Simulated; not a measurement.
# BeH2 (Ibam): the host for defect calculations, part 2 of 4

Aim: the runs on the perfect crystal BeH2 (Ibam) that a defect calculation needs first.

Plane-wave PAW DFT, PBEsol; relaxation of the host's cell and atoms; PAW set soft_1 (the session's first sound run).

So far: Starting point; Host cell relaxation. The relaxed cell has a, b, c = 3.993, 8.757, 7.537 Å (conventional setting).

## 3. Dielectric tensors of the host

The response to a uniform electric field gives the electronic dielectric tensor.

This step: plane-wave PAW DFPT, PBEsol; dielectric tensors, Born charges and zone-centre modes of the host; PAW set soft_1.

The input, eps/input.yaml:

```yaml
crystal:
  lattice:
    - [-1.9964674243, 4.3782916375, 3.768670308]
    - [1.9964674243, -4.3782916375, 3.768670308]
    - [1.9964674243, 4.3782916375, -3.768670308]
  atoms:
    - { symbol: Be, position: [0.25, 0.75, 0.5] }
    - { symbol: Be, position: [0.75, 0.25, 0.5] }
    - { symbol: Be, position: [0.1680939691, 0.6187189958, 0.7868129649] }
    - { symbol: Be, position: [0.6680939691, 0.8812810042, 0.5493749733] }
    - { symbol: Be, position: [0.3319060309, 0.1187189958, 0.4506250267] }
    - { symbol: Be, position: [0.8319060309, 0.3812810042, 0.2131870351] }
    - { symbol: H, position: [0.5644470951, 0.3946706958, 0.6511168431] }
    - { symbol: H, position: [0.2564461472, 0.086669748, 0.6511168431] }
    - { symbol: H, position: [0.7564461472, 0.1053293042, 0.1697763993] }
    - { symbol: H, position: [0.9355529049, 0.586669748, 0.8302236007] }
    - { symbol: H, position: [0.6802505827, 0.2411478745, 0.9213984573] }
    - { symbol: H, position: [0.1802505827, 0.2588521255, 0.4391027082] }
    - { symbol: H, position: [0.3197494173, 0.7588521255, 0.0786015427] }
    - { symbol: H, position: [0.8197494173, 0.7411478745, 0.5608972918] }
    - { symbol: H, position: [0.0644470951, 0.413330252, 0.1697763993] }
    - { symbol: H, position: [0.2435538528, 0.8946706958, 0.8302236007] }
    - { symbol: H, position: [0.7435538528, 0.913330252, 0.3488831569] }
    - { symbol: H, position: [0.4355529049, 0.6053293042, 0.3488831569] }
basis:
  ecutwfc: 420
hamiltonian:
  xc: pbesol
  pseudopotentials: { kind: paw, paw: { folder: soft_1 }, xc_functional: pbe }
kpoints:
  mp_grid: { grid: [7, 7, 7] }
scf:
  occupations: { method: fixed }
  max_iter: 100
phonons:
  method: dfpt
  dielectric: true
  rigid_motions: translations
```

Started as:

```
dft run input.yaml --threads 4 --pin off --max-ram 15073MiB --backend cpu --events-out ev --progress --plain --runs-dir out
```

Numbers of over 12 decimals in the logs are rounded to 6 here.

The log of the run:

```text
[...]
Crystal: 18 atoms, lattice volume = 131.770 Å³
Basis set: ecut = 420 eV, 2577 PW (Γ), exchange–correlation on 96×96×96 points (8 copies of the dense FFT grid, shifted against one another)
Bands: 30, of which v1, the nominal top of the filled ones, is band 12 counted from 1 (11 counted from 0)
Symmetry: 8 space group operations
k-points: 172 of 343 (irreducible under 1 space group operation, time reversal used)
[...]
SCF iter   1: F=—  HF=-733.465108 eV  |F-HF|=—  |Δ(HF+E_count)|=         —  Δρ=8.60e-2  dr2=8.34e0  ethr=3.10e-3  ⟨swp⟩=4.4  Hψ=21843  notcnv=0  defer=2411
[...]
SCF iter   9: F=-730.542835 eV  HF=-730.542835 eV  |F-HF|=5.46e-12  |Δ(HF+E_count)|=  2.85e-10  Δρ=5.59e-8  dr2=4.63e-12  ethr=1.00e-12  ⟨swp⟩=12.9  Hψ=35609  notcnv=0
SCF 1 converged in 9 iterations: F = -730.542835 eV  dr2 = 4.63e-12
[...]
NSCF: frozen V_eff on 12 k-points
DFPT response loops at Γ: preconditioner auto → none (the input reference at scf.mixing.eps_inf says where Resta's filter doesn't serve); β = 0.50; Broyden in place of MSR1
── the response to a field inside a basis, on 8×8×8 k-points: an SCF that follows is theirs, and a resumed run solves both again ──
Bands: 13, of which v1, the nominal top of the filled ones, is band 12 counted from 1 (11 counted from 0)
k-points: 94 of 512
[...]
Eigensolver: Dense (94 Hₖ)
SCF iter   1: F=—  HF=-730.539368 eV  |F-HF|=—  |Δ(HF+E_count)|=         —  Δρ=1.52e-4  dr2=6.39e-6  ethr=1.00e-1
[...]
SCF iter   3: F=-730.539378 eV  HF=-730.539378 eV  |F-HF|=6.26e-9  |Δ(HF+E_count)|=   2.81e-6  Δρ=3.50e-6  dr2=7.96e-9  ethr=6.27e-9
SCF 1 converged in 3 iterations: F = -730.539378 eV  dr2 = 7.96e-9
[...]
SCF converged after 9 iterations
Free energy (F): -730.542835 eV
[...]
Internal energy: -730.542835 eV  (E = F + TS)
E sigma→0 (E₀):  -730.542835 eV
Fermi energy:    -0.938053 eV
[...]
--- Band table (eV; the first three rows and the last of 172) ---
[...]
[... further k-points left out ...]
--- Phonons (Γ-DFPT): 12 representative perturbations + reference, on 172 of 343 k-points (Σ response iterations 42) ---
  k mesh reduced under 1 symmetry operation, with k and −k counted as one. Each operation leaves every solved perturbation unchanged. A smaller set is not considered because the run solves the response to a homogeneous field
  ASR residual: 1.407e-5 → 0.000e0 eV/Å²; symmetrization residual: 4.329e-7 eV/Å²
  ASR residual per site (eV/Å²): 1.24e-5 1.24e-5 1.41e-5 1.41e-5 1.41e-5 1.41e-5 7.83e-6 7.83e-6 7.83e-6 7.83e-6 8.24e-6 8.24e-6 8.24e-6 8.24e-6 7.83e-6 7.83e-6 7.83e-6 7.83e-6
  Γ frequencies (cm⁻¹): 0.00 0.00 0.00 113.08 201.91 230.18 232.32 250.33 331.57 333.25 359.48 406.77 407.77 445.00 450.63 457.84 477.31 482.34 484.90 491.12 566.91 576.59 599.87 601.29 673.95 695.35 699.78 700.58 775.45 777.14 1147.58 1149.63 1279.57 1293.55 [...]
  ε∞ (high-frequency dielectric tensor):
        3.626389     0.000000     0.000000
        0.000000     3.738685     0.000000
        0.000000     0.000000     3.592996
  ε⁰ (static dielectric tensor: ions relaxed, cell fixed):
        4.365508     0.000000    -0.000000
        0.000000     5.158639    -0.000000
       -0.000000    -0.000000     5.261942
  ε⁰ − ε∞ (ionic part):
        0.739119     0.000000    -0.000000
        0.000000     1.419954    -0.000000
       -0.000000    -0.000000     1.668946
  softest optical mode at Γ: 113.08 cm⁻¹; the repairs (sum rule, projections) moved no ω² at Γ by more than (2.97 cm⁻¹)²
  Born effective charges Z* (e; rows j = field, columns β = displacement):
    site 0:
         0.81385   -0.00000    0.00000
         0.00000    1.14859   -0.00000
         0.00000   -0.00000    1.30137
    site 1:
         0.81385   -0.00000    0.00000
         0.00000    1.14859   -0.00000
         0.00000   -0.00000    1.30137
    site 2:
         1.06565    0.23612    0.00000
        -0.18831    1.14118   -0.00000
         0.00000   -0.00000    1.08522
    site 3:
         1.06565   -0.23612    0.00000
         0.18831    1.14118   -0.00000
         0.00000   -0.00000    1.08522
    site 4:
         1.06565   -0.23612   -0.00000
         0.18831    1.14118   -0.00000
         0.00000   -0.00000    1.08522
    site 5:
         1.06565    0.23612    0.00000
        -0.18831    1.14118   -0.00000
         0.00000   -0.00000    1.08522
    site 6:
        -0.35544    0.09021    0.07574
         0.05693   -0.54600   -0.23833
         0.08921   -0.25036   -0.69524
    site 7:
        -0.35544    0.09021   -0.07574
         0.05693   -0.54600    0.23833
        -0.08921    0.25036   -0.69524
    site 8:
        -0.35544   -0.09021    0.07574
        -0.05693   -0.54600    0.23833
         0.08921    0.25036   -0.69524
    site 9:
        -0.35544   -0.09021   -0.07574
        -0.05693   -0.54600   -0.23833
        -0.08921   -0.25036   -0.69524
    site 10:
        -0.76170   -0.25855    0.00000
[...]
site 11:
[...]
site 12:
[...]
site 13:
[...]
site 14:
[...]
site 15:
[...]
site 16:
[...]
site 17:
[...]
Z* charge neutrality: 3.886e-3 e pre-enforcement
  solved inside a basis spanned on kpoints, on 8×8×8 k-points, its susceptibility summed on 8×12×12: ε∞ is read to err by 1.1e-2, Z* by 5.7e-3 e (field_mesh: kpoints solves on kpoints); Z* is corrected for what the basis lacks
  optical modes at Γ without the LO–TO term, one row a degenerate level:
      ω (cm⁻¹)  modes    IR ((D/Å)²/amu)
[...]
optical modes at Γ + LO–TO along q̂ = [1.0000, 0.0000, 0.0000]:
      ω (cm⁻¹)  modes    IR ((D/Å)²/amu)
[...]
optical modes at Γ + LO–TO along q̂ = [0.0000, 1.0000, 0.0000]:
      ω (cm⁻¹)  modes    IR ((D/Å)²/amu)
[...]
optical modes at Γ + LO–TO along q̂ = [0.0000, 0.0000, 1.0000]:
      ω (cm⁻¹)  modes    IR ((D/Å)²/amu)
[...]
1851.12      1            17.6685
       1862.03      1             0.0000
       1875.21      1             0.0000
       1879.92      1             0.0000
       1887.79      1            59.9150
       1889.53      1             0.0000
       1902.54      1            68.2337
       1939.05      1             0.0000
       1942.39      1             0.0000
       1944.36      1             0.0000
       1980.16      1           109.8913
       1986.40      1             0.3223
```

The job ended after 4.5 min (4 threads of Arm Neoverse V1, shared host; peak memory 2.5 GiB).

Electronic dielectric tensor:

```
3.63 0.00 0.00
0.00 3.74 0.00
0.00 0.00 3.59
```

Static dielectric tensor:

```
4.37 0.00 0.00
0.00 5.16 0.00
0.00 0.00 5.26
```

The principal values of the electronic dielectric tensor are 3.59, 3.63 and 3.74. The principal values of the static dielectric tensor are 4.37, 5.16 and 5.26.

## 4. Primitive cell on a dense mesh

A dense mesh gives the host's converged energy, against which the supercell's sampling is tested.

This step: plane-wave PAW DFT, PBEsol; single point of the host's primitive cell on a dense mesh; PAW set soft_1.

dense/input.yaml, as its differences from eps/input.yaml of step 3:

```diff
@@ -26,2 +26,3 @@
   ecutwfc: 420
+  xc_grid: 2
 hamiltonian:
@@ -30,9 +31,5 @@
 kpoints:
-  mp_grid: { grid: [7, 7, 7] }
+  mp_grid: { grid: [8, 8, 8] }
 scf:
-  occupations: { method: fixed }
-  max_iter: 100
-phonons:
-  method: dfpt
-  dielectric: true
-  rigid_motions: translations
+  occupations: { method: fermi_dirac, width: 0.01 }
+  max_iter: 80
```

The log of the run:

```text
[...]
Crystal: 18 atoms, lattice volume = 131.770 Å³
Basis set: ecut = 420 eV, 2577 PW (Γ), exchange–correlation on 90×90×90 points (8 copies of the dense FFT grid, shifted against one another)
Bands: 30, of which v1, the nominal top of the filled ones, is band 12 counted from 1 (11 counted from 0)
Symmetry: 8 space group operations
[...]
k-points: 95 of 512
[...]
SCF iter   1: F=—  HF=-733.465243 eV  |F-HF|=—  |Δ(HF+E_count)|=         —  Δρ=8.61e-2  dr2=8.33e0  ethr=3.10e-3  ⟨swp⟩=5.6  Hψ=14635  notcnv=0  defer=264
[...]
SCF iter   7: F=-730.542825 eV  HF=-730.542825 eV  |F-HF|=1.18e-8  |Δ(HF+E_count)|=   3.70e-7  Δρ=3.09e-6  dr2=7.31e-9  ethr=5.49e-10  ⟨swp⟩=2.0  Hψ=3517  notcnv=0
SCF 1 converged in 7 iterations: F = -730.542825 eV  dr2 = 7.31e-9
[...]
SCF converged after 7 iterations
Free energy (F): -730.542825 eV
[...]
Internal energy: -730.542825 eV  (E = F + TS)
E sigma→0 (E₀):  -730.542825 eV
Fermi energy:    1.483644 eV
[...]
```

Run time: 3.6 s. Hardware: 4 threads; peak memory 0.62 GiB.

## 5. Self-consistent run

This step: plane-wave PAW DFT, PBEsol; single point of the defect-free supercell, a test of its k-points; PAW set soft_1.

System of this step: BeH2 (Ibam). The cell holds 72 atoms: 24 Be and 48 H. Cell: a = 11.554 Å, b = 8.530 Å, c = 9.624 Å, α = 78.8°, β = 46.4°, γ = 54.8°.

The input, pristine.sampling/input.yaml:

```yaml
crystal:
  lattice:
    - [0.0, 8.7565832749, 7.537340616]
    - [3.9929348487, 0.0, 7.537340616]
    - [3.9929348487, 8.7565832749, 0.0]
  atoms:
    - { symbol: Be, position: [0.125, 0.625, 0.375] }
    - { symbol: Be, position: [0.375, 0.875, 0.625] }
    - { symbol: Be, position: [0.625, 0.125, 0.875] }
    - { symbol: Be, position: [0.875, 0.375, 0.125] }
    - { symbol: Be, position: [0.125, 0.625, 0.875] }
    - { symbol: Be, position: [0.375, 0.875, 0.125] }
    - { symbol: Be, position: [0.625, 0.125, 0.375] }
    - { symbol: Be, position: [0.875, 0.375, 0.625] }
    - { symbol: Be, position: [0.0246874867, 0.4753125133, 0.6434064824] }
    - { symbol: Be, position: [0.2746874867, 0.7253125133, 0.8934064824] }
    - { symbol: Be, position: [0.5246874867, 0.9753125133, 0.1434064824] }
    - { symbol: Be, position: [0.7746874867, 0.2253125133, 0.3934064824] }
    - { symbol: Be, position: [0.1434064824, 0.3565935176, 0.0246874867] }
    - { symbol: Be, position: [0.3934064824, 0.6065935176, 0.2746874867] }
    - { symbol: Be, position: [0.6434064824, 0.8565935176, 0.5246874867] }
    - { symbol: Be, position: [0.8934064824, 0.1065935176, 0.7746874867] }
    - { symbol: Be, position: [0.1065935176, 0.8934064824, 0.2253125133] }
    - { symbol: Be, position: [0.3565935176, 0.1434064824, 0.4753125133] }
    - { symbol: Be, position: [0.6065935176, 0.3934064824, 0.7253125133] }
    - { symbol: Be, position: [0.8565935176, 0.6434064824, 0.9753125133] }
    - { symbol: Be, position: [0.2253125133, 0.7746874867, 0.6065935176] }
    - { symbol: Be, position: [0.4753125133, 0.0246874867, 0.8565935176] }
    - { symbol: Be, position: [0.7253125133, 0.2746874867, 0.1065935176] }
    - { symbol: Be, position: [0.9753125133, 0.5246874867, 0.3565935176] }
    - { symbol: H, position: [0.1618884366, 0.9921120373, 0.2485581846] }
    - { symbol: H, position: [0.4118884366, 0.2421120373, 0.4985581846] }
    - { symbol: H, position: [0.6618884366, 0.4921120373, 0.7485581846] }
    - { symbol: H, position: [0.9118884366, 0.7421120373, 0.9985581846] }
    - { symbol: H, position: [0.0078879627, 0.8381115634, 0.4025586585] }
    - { symbol: H, position: [0.2578879627, 0.0881115634, 0.6525586585] }
    - { symbol: H, position: [0.5078879627, 0.3381115634, 0.9025586585] }
    - { symbol: H, position: [0.7578879627, 0.5881115634, 0.1525586585] }
    - { symbol: H, position: [0.2485581846, 0.5974413415, 0.6618884366] }
    - { symbol: H, position: [0.4985581846, 0.8474413415, 0.9118884366] }
    - { symbol: H, position: [0.7485581846, 0.0974413415, 0.1618884366] }
    - { symbol: H, position: [0.9985581846, 0.3474413415, 0.4118884366] }
    - { symbol: H, position: [0.0974413415, 0.7485581846, 0.9921120373] }
    - { symbol: H, position: [0.3474413415, 0.9985581846, 0.2421120373] }
    - { symbol: H, position: [0.5974413415, 0.2485581846, 0.4921120373] }
    - { symbol: H, position: [0.8474413415, 0.4985581846, 0.7421120373] }
    - { symbol: H, position: [0.2195513541, 0.7804486459, 0.4606992286] }
    - { symbol: H, position: [0.4695513541, 0.0304486459, 0.7106992286] }
    - { symbol: H, position: [0.7195513541, 0.2804486459, 0.9606992286] }
    - { symbol: H, position: [0.9695513541, 0.5304486459, 0.2106992286] }
    - { symbol: H, position: [0.2106992286, 0.2893007714, 0.4695513541] }
    - { symbol: H, position: [0.4606992286, 0.5393007714, 0.7195513541] }
    - { symbol: H, position: [0.7106992286, 0.7893007714, 0.9695513541] }
    - { symbol: H, position: [0.9606992286, 0.0393007714, 0.2195513541] }
    - { symbol: H, position: [0.0304486459, 0.4695513541, 0.7893007714] }
    - { symbol: H, position: [0.2804486459, 0.7195513541, 0.0393007714] }
    - { symbol: H, position: [0.5304486459, 0.9695513541, 0.2893007714] }
    - { symbol: H, position: [0.7804486459, 0.2195513541, 0.5393007714] }
    - { symbol: H, position: [0.0393007714, 0.9606992286, 0.7804486459] }
    - { symbol: H, position: [0.2893007714, 0.2106992286, 0.0304486459] }
    - { symbol: H, position: [0.5393007714, 0.4606992286, 0.2804486459] }
    - { symbol: H, position: [0.7893007714, 0.7106992286, 0.5304486459] }
    - { symbol: H, position: [0.1525586585, 0.5014418154, 0.2578879627] }
    - { symbol: H, position: [0.4025586585, 0.7514418154, 0.5078879627] }
    - { symbol: H, position: [0.6525586585, 0.0014418154, 0.7578879627] }
    - { symbol: H, position: [0.9025586585, 0.2514418154, 0.0078879627] }
    - { symbol: H, position: [0.0014418154, 0.6525586585, 0.5881115634] }
    - { symbol: H, position: [0.2514418154, 0.9025586585, 0.8381115634] }
    - { symbol: H, position: [0.5014418154, 0.1525586585, 0.0881115634] }
    - { symbol: H, position: [0.7514418154, 0.4025586585, 0.3381115634] }
    - { symbol: H, position: [0.2421120373, 0.4118884366, 0.8474413415] }
    - { symbol: H, position: [0.4921120373, 0.6618884366, 0.0974413415] }
    - { symbol: H, position: [0.7421120373, 0.9118884366, 0.3474413415] }
    - { symbol: H, position: [0.9921120373, 0.1618884366, 0.5974413415] }
    - { symbol: H, position: [0.0881115634, 0.2578879627, 0.0014418154] }
    - { symbol: H, position: [0.3381115634, 0.5078879627, 0.2514418154] }
    - { symbol: H, position: [0.5881115634, 0.7578879627, 0.5014418154] }
    - { symbol: H, position: [0.8381115634, 0.0078879627, 0.7514418154] }
basis:
  ecutwfc: 420
  xc_grid: 2
hamiltonian:
  xc: pbesol
  pseudopotentials: { kind: paw, paw: { folder: soft_1 }, xc_functional: pbe }
kpoints:
  mp_grid: { grid: [1, 1, 1] }
scf:
  occupations: { method: fermi_dirac, width: 0.01 }
  max_iter: 80
```

The log of the run:

```text
[...]
Crystal: 72 atoms, lattice volume = 527.078 Å³
Basis set: ecut = 420 eV, 10297 PW (Γ), exchange–correlation on 160×120×144 points (8 copies of the dense FFT grid, shifted against one another)
Bands: 120, of which v1, the nominal top of the filled ones, is band 48 counted from 1 (47 counted from 0)
Symmetry: 32 space group operations
[...]
k-points: 1
[...]
SCF iter   1: F=—  HF=-2932.975722 eV  |F-HF|=—  |Δ(HF+E_count)|=         —  Δρ=8.69e-2  dr2=3.42e1  ethr=3.10e-3  ⟨swp⟩=8.0  Hψ=818  notcnv=0  defer=3
[...]
SCF iter   7: F=-2921.002992 eV  HF=-2921.002992 eV  |F-HF|=3.72e-8  |Δ(HF+E_count)|=   3.38e-6  Δρ=2.14e-6  dr2=2.68e-8  ethr=5.49e-10  ⟨swp⟩=2.0  Hψ=107  notcnv=0
SCF 1 converged in 7 iterations: F = -2921.002992 eV  dr2 = 2.68e-8
[...]
SCF converged after 7 iterations
Free energy (F): -2921.002992 eV
[...]
Internal energy: -2921.002992 eV  (E = F + TS)
E sigma→0 (E₀):  -2921.002992 eV
Fermi energy:    1.482062 eV
[...]
```

Run time: 1.5 s. Hardware: 4 threads; peak memory 0.58 GiB.

Numbers from this step:

```
energy over dense mesh : 0.01623 eV/atom
```

[end of part 2 of 4]

[Logs are printed without paths, hosts, clocks, repeated set-up lines and the standing remarks that a program may print on its own settings, such as how far it seeks lower states.]

[Hosts, paths, dates, database ids (printed as entryN), source tags and the programs' standing remarks are cut or masked in the printed files.]

[Runs of the host that timed out are not shown.]

[For some hosts the program warned that the k-mesh of the response run may be too coarse for force constants and the static dielectric constant; such warnings are not always shown.]
